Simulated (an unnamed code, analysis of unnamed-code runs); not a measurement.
**Ag_Sr (0) in a 64-atom cell of SrO (Fm-3m)**

One charge state (0) of a substitutional impurity in SrO (Fm-3m), run in a cell of 64 host atoms with 1 Sr taken out and 1 Ag put in.

Calculated with the unnamed code; plane-wave PAW DFT, PBE; relaxation and single points of a defect supercell.

**1. The starting structure**

The cell holds 64 atoms: 31 Sr, 32 O and 1 Ag. Cell: a = 10.389 Å, b = 10.389 Å, c = 10.389 Å, α = 90.0°, β = 90.0°, γ = 90.0°. It derives from SrO (space group Fm-3m). Nearest the centre at fractional (0.500, 0.500, 0.500): Ag57 at 0.00 Å, O31 at 2.60 Å, O61 at 2.60 Å, O53 at 2.60 Å, O63 at 2.60 Å, O62 at 2.60 Å, O46 at 2.60 Å, Sr12 at 3.67 Å.

Screening for the image-charge correction: ε∞ = 3.79, ε0 = 20.96, from a response run on this crystal (DFPT, PBE) at that run's own cell.

The cell's shortest repeat is 10.4 Å.

Spin is on, and the cell's moment is fixed at 1 μB.

**2. Geometry, PBE**

Random displacements of about 0.05 Å break the site symmetry at the start, so that the relaxation can reach a distorted minimum if there is one. Forces are taken at the zone centre alone. The electron count is odd, so at least one spin is unpaired; this run locks the moment at 1 μB.

q0_M1.relax_smeared/input.yaml

```yaml
crystal:
  lattice:
    - [10.38943967, 0.0, 0.0]
    - [0.0, 10.38943967, 0.0]
    - [0.0, 0.0, 10.38943967]
  atoms:
    - { symbol: Sr, position: [0.0, 0.0, 0.0] }
    - { symbol: Sr, position: [0.0, 0.25, 0.25] }
    - { symbol: Sr, position: [0.25, 0.0, 0.25] }
    - { symbol: Sr, position: [0.25, 0.25, 0.0] }
    - { symbol: O, position: [0.0, 0.0, 0.25] }
    - { symbol: O, position: [0.0, 0.25, 0.0] }
    - { symbol: O, position: [0.25, 0.0, 0.0] }
    - { symbol: O, position: [0.25, 0.25, 0.25] }
    - { symbol: Sr, position: [0.0, 0.0, 0.5] }
    - { symbol: Sr, position: [0.0, 0.25, 0.75] }
    - { symbol: Sr, position: [0.25, 0.0, 0.75] }
    - { symbol: Sr, position: [0.25, 0.25, 0.5] }
    - { symbol: O, position: [0.0, 0.0, 0.75] }
    - { symbol: O, position: [0.0, 0.25, 0.5] }
    - { symbol: O, position: [0.25, 0.0, 0.5] }
    - { symbol: O, position: [0.25, 0.25, 0.75] }
    - { symbol: Sr, position: [0.0, 0.5, 0.0] }
    - { symbol: Sr, position: [0.0, 0.75, 0.25] }
    - { symbol: Sr, position: [0.25, 0.5, 0.25] }
    - { symbol: Sr, position: [0.25, 0.75, 0.0] }
    - { symbol: O, position: [0.0, 0.5, 0.25] }
    - { symbol: O, position: [0.0, 0.75, 0.0] }
    - { symbol: O, position: [0.25, 0.5, 0.0] }
    - { symbol: O, position: [0.25, 0.75, 0.25] }
    - { symbol: Sr, position: [0.0, 0.5, 0.5] }
    - { symbol: Sr, position: [0.0, 0.75, 0.75] }
    - { symbol: Sr, position: [0.25, 0.5, 0.75] }
    - { symbol: Sr, position: [0.25, 0.75, 0.5] }
    - { symbol: O, position: [0.0, 0.5, 0.75] }
    - { symbol: O, position: [0.0, 0.75, 0.5] }
    - { symbol: O, position: [0.25, 0.5, 0.5] }
    - { symbol: O, position: [0.25, 0.75, 0.75] }
    - { symbol: Sr, position: [0.5, 0.0, 0.0] }
    - { symbol: Sr, position: [0.5, 0.25, 0.25] }
    - { symbol: Sr, position: [0.75, 0.0, 0.25] }
    - { symbol: Sr, position: [0.75, 0.25, 0.0] }
    - { symbol: O, position: [0.5, 0.0, 0.25] }
    - { symbol: O, position: [0.5, 0.25, 0.0] }
    - { symbol: O, position: [0.75, 0.0, 0.0] }
    - { symbol: O, position: [0.75, 0.25, 0.25] }
    - { symbol: Sr, position: [0.5, 0.0, 0.5] }
    - { symbol: Sr, position: [0.5, 0.25, 0.75] }
    - { symbol: Sr, position: [0.75, 0.0, 0.75] }
    - { symbol: Sr, position: [0.75, 0.25, 0.5] }
    - { symbol: O, position: [0.5, 0.0, 0.75] }
    - { symbol: O, position: [0.5, 0.25, 0.5] }
    - { symbol: O, position: [0.75, 0.0, 0.5] }
    - { symbol: O, position: [0.75, 0.25, 0.75] }
    - { symbol: Sr, position: [0.5, 0.5, 0.0] }
    - { symbol: Sr, position: [0.5, 0.75, 0.25] }
    - { symbol: Sr, position: [0.75, 0.5, 0.25] }
    - { symbol: Sr, position: [0.75, 0.75, 0.0] }
    - { symbol: O, position: [0.5, 0.5, 0.25] }
    - { symbol: O, position: [0.5, 0.75, 0.0] }
    - { symbol: O, position: [0.75, 0.5, 0.0] }
    - { symbol: O, position: [0.75, 0.75, 0.25] }
    - { symbol: Ag, position: [0.5, 0.5, 0.5] }
    - { symbol: Sr, position: [0.5, 0.75, 0.75] }
    - { symbol: Sr, position: [0.75, 0.5, 0.75] }
    - { symbol: Sr, position: [0.75, 0.75, 0.5] }
    - { symbol: O, position: [0.5, 0.5, 0.75] }
    - { symbol: O, position: [0.5, 0.75, 0.5] }
    - { symbol: O, position: [0.75, 0.5, 0.5] }
    - { symbol: O, position: [0.75, 0.75, 0.75] }
  host:
    repeats: [2, 2, 2]
    atoms:
      - { symbol: Sr, position: [0.0, 0.0, 0.0] }
      - { symbol: Sr, position: [0.0, 0.5, 0.5] }
      # ... 6 more atoms of the perfect host
basis:
  ecutwfc: 420
  xc_grid: 2
hamiltonian:
  xc: pbe
kpoints:
  mp_grid: { grid: [1, 1, 1] }
magnetization:
  spin_polarized: true
  initial_magnetization: 1
  spin_locking: { lock_magnetization: hard }
scf:
  occupations: { method: fermi_dirac, width: 0.01 }
  max_iter: 60
output:
  forces: true
  charged_corrections:
    epsilon: 3.79
    static_epsilon: 20.96
    defect_position: [0.5, 0.5, 0.5]
relax:
  f_tol: 0.01
  max_steps: 80
  random_displacement: { amplitude: 0.05, seed: 149 }
checkpoint:
  write: "../q0_M1.relax_smeared.run"
  compress: false
  write_wavefunctions: true
  write_every: 100000
```

Launch:

```
> dft run input.yaml --threads 4 --pin off --max-ram 14131MiB --backend cpu --events-out ev --progress --plain --runs-dir out
```

Numbers of over 12 decimals in the logs are rounded to 6 here.

What it wrote:

```text
[... repeated set-up lines and file paths are left out, and long positions are rounded to six places ...]
Engine: dft, aarch64-unknown-linux-gnu
Pseudopotentials: kind: paw
Pseudopotential: Sr, paw, valence charge 10, recommended cutoff 420 eV (normal), Sr.paw
Pseudopotential: O, paw, valence charge 6, recommended cutoff 420 eV (normal), O.paw
Pseudopotential: Ag, paw, valence charge 19, recommended cutoff 420 eV (normal), Ag.paw
Functional definition: PBE
  parameter kappa = 0.804
  parameter beta = 0.066725
  exchange = pbe_x(kappa = kappa, mu = beta*pi^2/3)
  correlation = pbe_c(beta = beta)
Crystal: 64 atoms, lattice volume = 1121.441 Å³
Basis set: ecut = 420 eV, 21975 PW (Γ), exchange–correlation on 144×144×144 points (8 copies of the dense FFT grid, shifted against one another)
Bands: 325, of which v1, the nominal top of the filled ones, is band 261 counted from 1 (260 counted from 0)
Symmetry: 1 space group operations
k-points: 1
Non-local potential: Sr, projectors of the file, l = 0: 3, l = 1: 2, l = 2: 2
Non-local potential: O, projectors of the file, l = 0: 2, l = 1: 2, l = 2: 1
Non-local potential: Ag, projectors of the file, l = 0: 3, l = 1: 2, l = 2: 2, l = 3: 1
PAW form: soft (Blöchl's): semilocal exchange-correlation on the pseudo side does not see the compensation charge
PAW one-centre angular grid: Sr, 110 points (default); XC on 64 Gauss nodes
PAW one-centre angular grid: O, 110 points (default); XC on 64 Gauss nodes
PAW one-centre angular grid: Ag, 590 points (default); XC on 64 Gauss nodes
Initial density: superposition of atomic densities (chi_scale 0.1, normalization cell, long waves kept (reshape's long-wave potential 0.42 eV rms))
Starting moments: Σ|m| = 1 μB on 64 of 64 sites
Initial wavefunctions: pseudopotential atomic-orbital guess
Functional: x = pbe(κ = 0.804, μ = 0.219515), c = pbe(β = 0.066725)
SCF iter   1: F=—  HF=-135748.253879 eV  |F-HF|=—  |Δ(HF+E_count)|=         —  Δρ=8.64e-2 (↑8.64e-2 ↓8.58e-2)  dr2=8.92e2  dr2_m=8.92e-3  M=1.000 μB ∫|m|=1.011 μB  β_m=0.30  ethr=3.10e-3  ⟨swp⟩=9.0  Hψ=3208  notcnv=0  defer=52
preconditioner: auto → Kerker (q_TF=auto, 2.401 Å⁻¹)  [metal: Δε(μ)=0.014 eV  Ē_g=14.323 eV  σ=0.010 eV  W_gap=0.33  n_scr=250 (ndim 8)  ℏωp=23.5 eV  f_vac=0.000  D(μ)=44.60/eV (n_scr^D=364)]
spin=Collinear: Kerker preconditioning applied to the charge; magnetization (m = ρ↑ − ρ↓) channel mixes plain (no charge-response kernel on spin).
SCF iter   2: F=—  HF=-135716.630921 eV  |F-HF|=—  |Δ(HF+E_count)|=    3.16e1  Δρ=3.59e-2 (↑3.30e-2 ↓3.59e-2)  dr2=5.14e1  dr2_m=3.36e-1  M=1.000 μB ∫|m|=1.049 μB  β_m=0.28  ethr=3.10e-3  ⟨swp⟩=4.0  Hψ=1514  notcnv=0  defer=108
SCF iter   3: F=—  HF=-135708.145113 eV  |F-HF|=—  |Δ(HF+E_count)|=    8.49e0  Δρ=2.18e-2 (↑2.07e-2 ↓2.18e-2)  dr2=2.11e1  dr2_m=1.38e-1  M=1.000 μB ∫|m|=1.052 μB  β_m=0.46  ethr=3.10e-3  ⟨swp⟩=3.0  Hψ=1280  notcnv=0  defer=118
SCF iter   4: F=—  HF=-135706.896246 eV  |F-HF|=—  |Δ(HF+E_count)|=    1.25e0  Δρ=2.55e-2 (↑1.37e-2 ↓2.55e-2)  dr2=2.35e1  dr2_m=5.29e-1  M=1.000 μB ∫|m|=1.161 μB  β_m=0.38  ethr=3.10e-3  ⟨swp⟩=4.0  Hψ=1306  notcnv=0  defer=120
SCF iter   5: F=—  HF=-135704.418660 eV  |F-HF|=—  |Δ(HF+E_count)|=    2.48e0  Δρ=1.04e-2 (↑5.16e-3 ↓1.04e-2)  dr2=2.17e0  dr2_m=2.13e-1  M=1.000 μB ∫|m|=1.135 μB  β_m=0.44  ethr=3.10e-3  ⟨swp⟩=3.0  Hψ=1069  notcnv=0  defer=120
SCF iter   6: F=—  HF=-135704.663108 eV  |F-HF|=—  |Δ(HF+E_count)|=   2.44e-1  Δρ=1.02e-2 (↑4.19e-3 ↓1.02e-2)  dr2=1.92e0  dr2_m=1.72e-1  M=1.000 μB ∫|m|=1.146 μB  β_m=0.42  ethr=4.17e-4  ⟨swp⟩=2.5  Hψ=1118  notcnv=0  defer=120
SCF iter   7: F=—  HF=-135704.655051 eV  |F-HF|=—  |Δ(HF+E_count)|=   8.06e-3  Δρ=6.02e-3 (↑2.03e-3 ↓6.02e-3)  dr2=6.55e-1  dr2_m=7.27e-2  M=1.000 μB ∫|m|=1.146 μB  β_m=0.42  ethr=3.68e-4  ⟨swp⟩=2.5  Hψ=740  notcnv=0  defer=120
SCF iter   8: F=—  HF=-135704.729596 eV  |F-HF|=—  |Δ(HF+E_count)|=   7.45e-2  Δρ=4.43e-3 (↑1.02e-3 ↓4.43e-3)  dr2=1.99e-1  dr2_m=5.15e-2  M=1.000 μB ∫|m|=1.141 μB  β_m=0.45  ethr=1.26e-4  ⟨swp⟩=3.5  Hψ=860  notcnv=0  defer=120
SCF iter   9: F=—  HF=-135704.761064 eV  |F-HF|=—  |Δ(HF+E_count)|=   3.15e-2  Δρ=4.90e-3 (↑7.43e-4 ↓4.90e-3)  dr2=2.87e-1  dr2_m=5.88e-2  M=1.000 μB ∫|m|=1.154 μB  β_m=0.41  ethr=3.83e-5  ⟨swp⟩=3.0  Hψ=899  notcnv=0  defer=120
SCF iter  10: F=—  HF=-135704.764659 eV  |F-HF|=—  |Δ(HF+E_count)|=   3.59e-3  Δρ=3.04e-3 (↑5.99e-4 ↓3.04e-3)  dr2=1.27e-1  dr2_m=2.23e-2  M=1.000 μB ∫|m|=1.151 μB  β_m=0.36  ethr=3.83e-5  ⟨swp⟩=3.0  Hψ=742  notcnv=0  defer=120
SCF iter  11: F=—  HF=-135704.764574 eV  |F-HF|=—  |Δ(HF+E_count)|=   8.51e-5  Δρ=1.17e-3 (↑3.00e-4 ↓1.17e-3)  dr2=1.80e-2  dr2_m=3.35e-3  M=1.000 μB ∫|m|=1.147 μB  β_m=0.38  ethr=2.43e-5  ⟨swp⟩=4.0  Hψ=638  notcnv=0  defer=120
SCF iter  12: F=—  HF=-135704.765617 eV  |F-HF|=—  |Δ(HF+E_count)|=   1.04e-3  Δρ=3.90e-4 (↑1.77e-4 ↓3.90e-4)  dr2=1.91e-3  dr2_m=4.36e-4  M=1.000 μB ∫|m|=1.148 μB  β_m=0.49  ethr=3.45e-6  ⟨swp⟩=2.0  Hψ=747  notcnv=0  defer=120
SCF iter  13: F=—  HF=-135704.768588 eV  |F-HF|=—  |Δ(HF+E_count)|=   2.97e-3  Δρ=2.47e-4 (↑1.26e-4 ↓2.47e-4)  dr2=1.13e-3  dr2_m=1.06e-4  M=1.000 μB ∫|m|=1.149 μB  β_m=0.43  ethr=3.67e-7  ⟨swp⟩=2.0  Hψ=1073  notcnv=0  defer=120
SCF iter  14: F=—  HF=-135704.768669 eV  |F-HF|=—  |Δ(HF+E_count)|=   8.06e-5  Δρ=3.37e-4 (↑3.03e-5 ↓3.37e-4)  dr2=1.48e-3  dr2_m=2.98e-4  M=1.000 μB ∫|m|=1.149 μB  β_m=0.44  ethr=2.17e-7  ⟨swp⟩=2.0  Hψ=728  notcnv=0  defer=120
SCF iter  15: F=—  HF=-135704.768652 eV  |F-HF|=—  |Δ(HF+E_count)|=   1.68e-5  Δρ=9.01e-5 (↑2.28e-5 ↓9.01e-5)  dr2=1.06e-4  dr2_m=1.88e-5  M=1.000 μB ∫|m|=1.149 μB  β_m=0.45  ethr=2.17e-7  ⟨swp⟩=1.5  Hψ=569  notcnv=0  defer=120
SCF iter  16: F=—  HF=-135704.768657 eV  |F-HF|=—  |Δ(HF+E_count)|=   4.94e-6  Δρ=9.02e-5 (↑1.57e-5 ↓9.02e-5)  dr2=1.08e-4  dr2_m=1.92e-5  M=1.000 μB ∫|m|=1.149 μB  β_m=0.45  ethr=2.04e-8  ⟨swp⟩=2.0  Hψ=674  notcnv=0  defer=120
SCF iter  17: F=—  HF=-135704.768656 eV  |F-HF|=—  |Δ(HF+E_count)|=   7.61e-7  Δρ=1.62e-5 (↑8.47e-6 ↓1.62e-5)  dr2=5.63e-6  dr2_m=5.62e-7  M=1.000 μB ∫|m|=1.149 μB  β_m=0.42  ethr=2.04e-8  ⟨swp⟩=2.0  Hψ=635  notcnv=0  defer=120
SCF iter  18: F=—  HF=-135704.768657 eV  |F-HF|=—  |Δ(HF+E_count)|=   5.03e-7  Δρ=1.20e-5 (↑4.24e-6 ↓1.20e-5)  dr2=2.25e-6  dr2_m=3.26e-7  M=1.000 μB ∫|m|=1.150 μB  β_m=0.37  ethr=4.80e-10  ⟨swp⟩=4.0  Hψ=1595  notcnv=0
SCF iter  19: F=—  HF=-135704.768657 eV  |F-HF|=—  |Δ(HF+E_count)|=   2.43e-7  Δρ=1.01e-5 (↑2.35e-6 ↓1.01e-5)  dr2=1.35e-6  dr2_m=2.57e-7  M=1.000 μB ∫|m|=1.150 μB  β_m=0.32  ethr=4.31e-10  ⟨swp⟩=3.0  Hψ=1382  notcnv=0
[...]
relax step   2: F+E_penalty+E_count = -135704.44424172 eV  Δ(F+E_penalty+E_count) = +3.244e-1 eV  max|allowed force component| = 9.766e-1 eV/Å  Δτ_max = 0.1948 Å  (26 SCF iters, dr2 threshold 2.59e-5 eV, rejected (line search))
relax step   3: F+E_penalty+E_count = -135705.30528860 eV  Δ(F+E_penalty+E_count) = -5.366e-1 eV  max|allowed force component| = 1.843e-1 eV/Å  Δτ_max = 0.0949 Å  (19 SCF iters, accepted)
relax step   4: F+E_penalty+E_count = -135705.35441107 eV  Δ(F+E_penalty+E_count) = -4.912e-2 eV  max|allowed force component| = 1.396e-1 eV/Å  Δτ_max = 0.0318 Å  (18 SCF iters, dr2 threshold 2.12e-6 eV, accepted)
relax step   5: F+E_penalty+E_count = -135705.38856734 eV  Δ(F+E_penalty+E_count) = -3.416e-2 eV  max|allowed force component| = 8.173e-2 eV/Å  Δτ_max = 0.0572 Å  (12 SCF iters, dr2 threshold 1.60e-6 eV, accepted)
relax step   6: F+E_penalty+E_count = -135705.39602658 eV  Δ(F+E_penalty+E_count) = -7.459e-3 eV  max|allowed force component| = 2.358e-2 eV/Å  Δτ_max = 0.0748 Å  (15 SCF iters, dr2 threshold 2.29e-6 eV, accepted)
SCF iter   1: F=—  HF=-135705.394674 eV  |F-HF|=—  |Δ(HF+E_count)|=         —  Δρ=3.75e-4 (↑1.65e-4 ↓3.75e-4)  dr2=4.50e-3  dr2_m=2.60e-4  M=1.000 μB ∫|m|=1.155 μB  β_m=0.30  ethr=4.41e-5  ⟨swp⟩=5.0  Hψ=1226  notcnv=0  defer=120
SCF iter   2: F=—  HF=-135705.394316 eV  |F-HF|=—  |Δ(HF+E_count)|=   3.58e-4  Δρ=1.59e-4 (↑1.43e-4 ↓1.59e-4)  dr2=7.16e-4  dr2_m=8.16e-6  M=1.000 μB ∫|m|=1.155 μB  β_m=0.29  ethr=8.64e-7  ⟨swp⟩=2.0  Hψ=944  notcnv=0  defer=120
SCF iter   3: F=—  HF=-135705.394279 eV  |F-HF|=—  |Δ(HF+E_count)|=   3.65e-5  Δρ=1.07e-4 (↑8.58e-5 ↓1.07e-4)  dr2=3.53e-4  dr2_m=1.71e-5  M=1.000 μB ∫|m|=1.155 μB  β_m=0.40  ethr=1.37e-7  ⟨swp⟩=2.0  Hψ=731  notcnv=0  defer=120
SCF iter   4: F=—  HF=-135705.394264 eV  |F-HF|=—  |Δ(HF+E_count)|=   1.50e-5  Δρ=7.17e-5 (↑3.29e-5 ↓7.17e-5)  dr2=1.61e-4  dr2_m=6.81e-6  M=1.000 μB ∫|m|=1.155 μB  β_m=0.34  ethr=6.77e-8  ⟨swp⟩=2.0  Hψ=732  notcnv=0  defer=120
SCF iter   5: F=—  HF=-135705.394267 eV  |F-HF|=—  |Δ(HF+E_count)|=   2.88e-6  Δρ=3.50e-5 (↑1.67e-5 ↓3.50e-5)  dr2=4.19e-5  dr2_m=2.18e-6  M=1.000 μB ∫|m|=1.155 μB  β_m=0.36  ethr=3.09e-8  ⟨swp⟩=2.0  Hψ=697  notcnv=0  defer=120
SCF iter   6: F=—  HF=-135705.396571 eV  |F-HF|=—  |Δ(HF+E_count)|=   2.30e-3  Δρ=1.43e-5 (↑1.15e-5 ↓1.43e-5)  dr2=7.68e-6  dr2_m=1.99e-7  M=1.000 μB ∫|m|=1.155 μB  β_m=0.41  ethr=8.04e-9  ⟨swp⟩=1.5  Hψ=603  notcnv=0  defer=120
SCF iter   7: F=—  HF=-135705.396572 eV  |F-HF|=—  |Δ(HF+E_count)|=   5.42e-7  Δρ=8.69e-6 (↑4.71e-6 ↓8.69e-6)  dr2=2.51e-6  dr2_m=1.07e-7  M=1.000 μB ∫|m|=1.155 μB  β_m=0.43  ethr=1.47e-9  ⟨swp⟩=2.0  Hψ=732  notcnv=0  defer=120
SCF iter   8: F=—  HF=-135705.396572 eV  |F-HF|=—  |Δ(HF+E_count)|=   1.13e-7  Δρ=5.66e-6 (↑2.60e-6 ↓5.66e-6)  dr2=8.43e-7  dr2_m=5.05e-8  M=1.000 μB ∫|m|=1.155 μB  β_m=0.40  ethr=4.83e-10  ⟨swp⟩=2.0  Hψ=727  notcnv=0  defer=120
SCF iter   9: F=—  HF=-135705.396572 eV  |F-HF|=—  |Δ(HF+E_count)|=   1.36e-8  Δρ=2.50e-6 (↑1.62e-6 ↓2.50e-6)  dr2=1.54e-7  dr2_m=6.68e-9  M=1.000 μB ∫|m|=1.155 μB  β_m=0.41  ethr=1.62e-10  ⟨swp⟩=2.0  Hψ=715  notcnv=0  defer=120
SCF iter  10: F=-135705.396572 eV  HF=-135705.396572 eV  |F-HF|=9.28e-9  |Δ(HF+E_count)|=   1.94e-8  Δρ=1.50e-6 (↑9.75e-7 ↓1.50e-6)  dr2=5.02e-8  dr2_m=3.28e-9  M=1.000 μB ∫|m|=1.155 μB  ethr=1.92e-11  ⟨swp⟩=3.0  Hψ=1570  notcnv=0
SCF 7 converged in 10 iterations: F = -135705.396572 eV  dr2 = 5.02e-8
relax step   7: F+E_penalty+E_count = -135705.39657177 eV  Δ(F+E_penalty+E_count) = -5.452e-4 eV  max|allowed force component| = 9.802e-3 eV/Å  Δτ_max = 0.0105 Å  (10 SCF iters, accepted)
NSCF: frozen V_eff on 1 k-points
the band table was solved once a step of the walk had ended and its energy, with any forces and stress, was formed, with the checks that follow a solve (3022 applications of the Hamiltonian). They found nothing against the state; [...]
SCF converged after 10 iterations
Stability checked in part: among states of this total moment the steps that led to this state did not find it unstable. No probe was made; neither looks for a lower state of another moment (fixed_total_moment; see scf.lower_state_search)
Magnetization: 1.0000 μB (261.0000 up, 260.0000 down)
Absolute magnetization: 1.1541 μB (∫|ρ↑−ρ↓|, with the PAW one-centre terms)
Spin contamination: 0.0006 ħ² per cell (⟨S²⟩ above its minimum at these occupations)
Per-site moments (μB) at R_I (Å): [(-0.000469384, 1.067731), (-0.000706925, 1.065805), (-0.000707112, 1.065813), [... 61 left out ...]
Free energy (F): -135705.396572 eV
Harris-Foulkes:  -135705.396572 eV  (|F-HF|=9.28e-9)
Internal energy: -135705.377214 eV  (E = F + TS)
E sigma→0 (E₀):  -135705.386893 eV
Entropy (-TS):   -0.019358 eV (-0.302 meV/atom)
Fermi energy:    7.633099 (↑ 9.143200, ↓ 7.633099) eV
--- Per-component energies (eV) ---
  E_band       = -2346.465154
  E_kinetic    = 13794.935321
  E_local      = -31162.748214  (includes V_loc(G=0)·N_el)
  E_nonlocal   = 7885.719300
  E_hartree    = 9143.277449
  E_xc         = -7978.381216
  E_vxc        = -8347.877201  (∫ρ·V_xc dr)
  E_paw        = -92484.020148  (= ΣΔE_a)
  E_vpaw       = -2803.125565  (= ΣTr[D̂ρ^β])
  E_aug_tail   = 0.076516  (compensation charges beyond the density's cutoff)
  E_ewald      = -34904.236220
  E_smearing   = -0.019358  (= −TS)
  E_closure    = 0.000000  (closes the sum)
  Σ components = -135705.396572   (vs F -135705.396572, Δ=0.00e0)
--- Forces (eV/Å), atoms counted from 1 ---
  atom   1  Sr     0.00041212    -0.00028640     0.00078392
  atom   2  Sr    -0.00158973    -0.00083777    -0.00112947
  [... 9 atoms left out ...]
  atom  12  Sr    -0.00066249    -0.00268266     0.00546710
  [... 18 atoms left out ...]
  atom  31  O      0.00371375    -0.00234012    -0.00361308
  [... 2 atoms left out ...]
  atom  34  Sr     0.00453252    -0.00358980    -0.00092998
  [... 7 atoms left out ...]
  atom  42  Sr    -0.00160699    -0.00071520     0.00309493
  [... 3 atoms left out ...]
  atom  46  O     -0.00540103     0.00148589    -0.00279783
  [... 6 atoms left out ...]
  atom  53  O     -0.00980213    -0.00316542     0.00395210
  [... 3 atoms left out ...]
  atom  57  Ag     0.00113887    -0.00162704    -0.00069082
  [... 3 atoms left out ...]
  atom  61  O     -0.00484076     0.00136162     0.00110886
  atom  62  O     -0.00362288     0.00098860     0.00146987
  atom  63  O      0.00366197    -0.00011179     0.00079383
  [... 1 atom left out ...]
  max |Σ_I F_I| component: 5.73e-5 eV/Å
--- Band table (eV) ---
  k-point 0 ↑: bands = ["-81.6660", "-45.1884", "-45.1875", "-45.1872", [... 317 left out ...] "15.2719", "15.2720", "15.5146", "15.5154"]
  k-point 0 ↓: bands = ["-81.6583", "-45.1810", "-45.1794", "-45.1793", [... 317 left out ...] "15.2779", "15.2780", "15.5125", "15.5134"]
--- Relaxed structure (7 steps of the walk, 6 accepted, 0 SCFs on fresh bases) ---
  F+E_penalty+E_count = -135705.39657177 eV   max|allowed force component| = 9.802e-3 eV/Å
  atoms:
    - { symbol: Sr, position: [0.000481, 6.156670178797678e-5, 0.000881] }
    - { symbol: Sr, position: [0.000451, 0.251277, 0.252091] }
    [... 9 atoms left out ...]
    - { symbol: Sr, position: [0.255704, 0.255323, 0.500829] }
    [... 18 atoms left out ...]
    - { symbol: O, position: [0.237570, 0.499991, 0.500826] }
    [... 2 atoms left out ...]
    - { symbol: Sr, position: [0.500457, 0.255334, 0.256095] }
    [... 7 atoms left out ...]
    - { symbol: Sr, position: [0.500519, 0.254488, 0.745658] }
    [... 3 atoms left out ...]
    - { symbol: O, position: [0.500449, 0.237297, 0.500817] }
    [... 6 atoms left out ...]
    - { symbol: O, position: [0.500543, 0.500023, 0.237973] }
    [... 3 atoms left out ...]
    - { symbol: Ag, position: [0.505096, 0.504445, 0.505422] }
    [... 3 atoms left out ...]
    - { symbol: O, position: [0.500461, 0.499948, 0.760662] }
    - { symbol: O, position: [0.500431, 0.759906, 0.500753] }
    - { symbol: O, position: [0.760147, 0.499952, 0.500770] }
    [... 1 atom left out ...]
```

The job ended after 2.7 min (4 threads of Arm Neoverse V2, shared host; peak memory 2.3 GiB).

(Continued in part 2 of 3.)

[Logs are printed without paths, hosts, clocks, repeated set-up lines and the standing remarks that a program may print on its own settings, such as how far it seeks lower states.]

[Hosts, paths, dates, database ids (printed as entryN), source tags and the programs' standing remarks are cut or masked in the printed files.]

[A defect's name tells the site on which it was built; relaxed atoms can leave that site.]

[For some hosts the program warned that the k-mesh of the response run may be too coarse for force constants and the static dielectric constant; such warnings are not shown here.]
